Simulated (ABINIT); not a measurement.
BP (P6_3mc), treated twice.

Symmetry: P6_3mc, No. 186, hexagonal system. Conventional cell: a = 3.188 Å, b = 3.188 Å, c = 5.290 Å, α = 90.00°, β = 90.00°, γ = 120.00°. B has 4 P at 1.96 to 1.98 Å nearest. P has 4 B at 1.96 to 1.98 Å nearest. Farther neighbours are not listed.

```xyz
4
Lattice="3.1883 0.0000 0.0000 -1.5942 2.7612 0.0000 0.0000 0.0000 5.2901" Properties=species:S:1:pos:R:3 pbc="T T T"
B     1.5942    0.9204    2.6472
B     0.0000    1.8408    0.0022
P     1.5942    0.9204    4.6267
P     0.0000    1.8408    1.9816
```

The cell and positions are those that the Materials Project relaxed with its own functionals (PBE, PBE+U or r2SCAN), kept fixed. This is not the form that BP usually takes at ambient conditions.

The first (ABINIT, G0W0 on LDA, norm-conserving files, 3×3×2 mesh, 168 bands, screening to 179.6 eV, Godby-Needs plasmon pole) moved the gap on the mesh from 0.92 eV to 1.77 eV.

Question: What gap does the second give (ABINIT, G0W0 on LDA, norm-conserving files, 3×3×2 mesh, 168 bands, screening to 179.6 eV, contour deformation)?

1.79 eV, that is +0.02 eV from the first. These two treatments agree here; that need not hold for other pole counts or grids.

The 3×3×2 mesh is coarse for this cell, which bears on the long-range parts of exchange and screening.

Wall times in the study that this comes from, which may hold more runs than are used here (ABINIT, LDA, BP, 4 atoms, cutoff 34 Ha), all on 8 MPI ranks of Arm Neoverse V2, shared host:

| run | k-mesh | bands | screening cutoff | frequencies | wall time |
| --- | --- | --- | --- | --- | --- |
| SCF | 6×6×4 | – | – | – | 4.7 s |
| states at fixed density | 3×3×2 | 176 | – | – | 24 s |
| screening | 3×3×2 | 168 | 6.6 Ha | plasmon pole | 7.2 s |
| G0W0 self-energy | 3×3×2 | 168 | 6.6 Ha | plasmon pole | 44 s |
| screening | 3×3×2 | 168 | 6.6 Ha | – | 12 s |
| G0W0 self-energy | 3×3×2 | 168 | 6.6 Ha | contour deformation | 37 s |

Each time is that of one step. Some steps read the files of earlier runs, which need not all be listed here.

[Paths, hosts, dates, memory and timing lines, banners, echoed tables and standing remarks are left out of the program output.]

[Logs are printed without paths, hosts, clocks, repeated set-up lines and the standing remarks that a program may print on its own settings, such as how far it seeks lower states.]

[Runs of the session that timed out or met a known fault of the program may be left out.]

[Hosts, paths, dates, database ids (printed as entryN), source tags and the programs' standing remarks are cut or masked in the printed files.]

[G0W0 gaps are taken among the corrected bands and points alone; a level outside them can change the order at an edge.]

[Where the unnamed code stands beside ABINIT at settings called matched, ABINIT's density can come from a denser mesh and the files from another edition; pairs whose starting gaps differed by over 0.03 eV were left out, so agreement reads better than it is.]
